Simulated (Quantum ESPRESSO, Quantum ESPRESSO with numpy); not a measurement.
## BN: strain of the first free axis against imposed strain, fitted and tested on a withheld row

System: BN, 1 B and 1 N in the cell. From the study “BN under biaxial strain, [111] free”.

Method: DFT PBEsol, scalar-relativistic, plane waves, GBRV ultrasoft pseudopotentials (Quantum ESPRESSO 7.5). Settings shared by all rows: cutoff 45 Ry, 8×8×8 k-mesh. Under compression the gap changes by -18 meV for each per cent of compression (line through 5 points, worst residual 4 meV). Under tension the gap changes by -59 meV for each per cent of tension (line through 5 points, worst residual 1 meV). The strain splits the valence top: the next level lies 79 meV below it at -1 % and 58 meV below it at +1 %. Without spin–orbit coupling, spacings that are not well above its splitting, and the hole masses, are not those of the real crystal. Semilocal functionals usually give gaps that are too small, and light masses that are too light along with them.

In-plane strain imposed, axis [111] free.

Computed values, one withheld:

```tsv
imposed strain	strain of the first free axis
-0.02	?
-0.015	0.00251
-0.01	0.00168
-0.005	0.00085
0	0.00002
0.005	-0.00079
0.01	-0.00161
0.015	-0.00241
0.02	-0.00320
```

**Question.** Fit the rows given and predict the strain of the first free axis at imposed strain = -0.02.

**Law.** Within linear elasticity a free axis answers in proportion to the imposed strain x; a constant takes up the residual stress of the start and a quadratic term the anharmonic part. In symbols, η = c0 + c1 x + c2 x².

**Fit.** Least squares on 8 rows gives c0 = 2.2679e-5, c1 = -0.164036 and c2 = 0.135714.

```tsv
imposed strain	computed	fit	computed − fit
-0.015	0.00251	0.002514	-0.000004
-0.01	0.00168	0.001677	0.000003
-0.005	0.00085	0.000846	0.000004
0	0.00002	0.000023	-0.000003
0.005	-0.00079	-0.000794	0.000004
0.01	-0.00161	-0.001604	-0.000006
0.015	-0.00241	-0.002407	-0.000003
0.02	-0.00320	-0.003204	0.000004
```

The ratio is c1 = -0.164.

**Prediction.** At imposed strain = -0.02 the law predicts 0.003358. The computed value is 0.00335, 0.000008 below the prediction (0.2 % of it). The row lies beyond the fitted rows, so this is an extrapolation. The miss is 2 times the rms residual of the fit, 0.000004.

Measured cost of this study's runs, whether or not they are used above (Quantum ESPRESSO's pw.x, PBEsol, BN, 2 atoms, cutoff 45 Ry), all on 3 MPI ranks of Intel Xeon at 2.80GHz (Skylake/Cascade Lake), shared host:

| run | k-mesh | dense mesh | runs | wall time |
| --- | --- | --- | --- | --- |
| SCF | 8×8×8 | – | 4 | 2.9 to 4.2 s each |
| cell relaxation | 8×8×8 | – | 1 | 8.2 s |
| relaxation of atoms | 8×8×8 | – | 17 | 4.1 to 8.3 s each |
| states at fixed density | 16×16×16 | 16×16×16 | 1 | 11 s |
| bands at fixed density | – | – | 36 | 2.3 to 9.2 s each |
| states at fixed density | 12×12×12 | 12×12×12 | 8 | 5.7 to 8.9 s each |

Each time is that of one step. Some steps read the files of earlier runs, which need not all be listed here.

[Launcher and loader lines and one remark on files are left out of these logs.]

[Logs are printed without paths, hosts, clocks, repeated set-up lines and the standing remarks that a program may print on its own settings, such as how far it seeks lower states.]

[Hosts, paths, dates, database ids (printed as entryN), source tags and the programs' standing remarks are cut or masked in the printed files.]
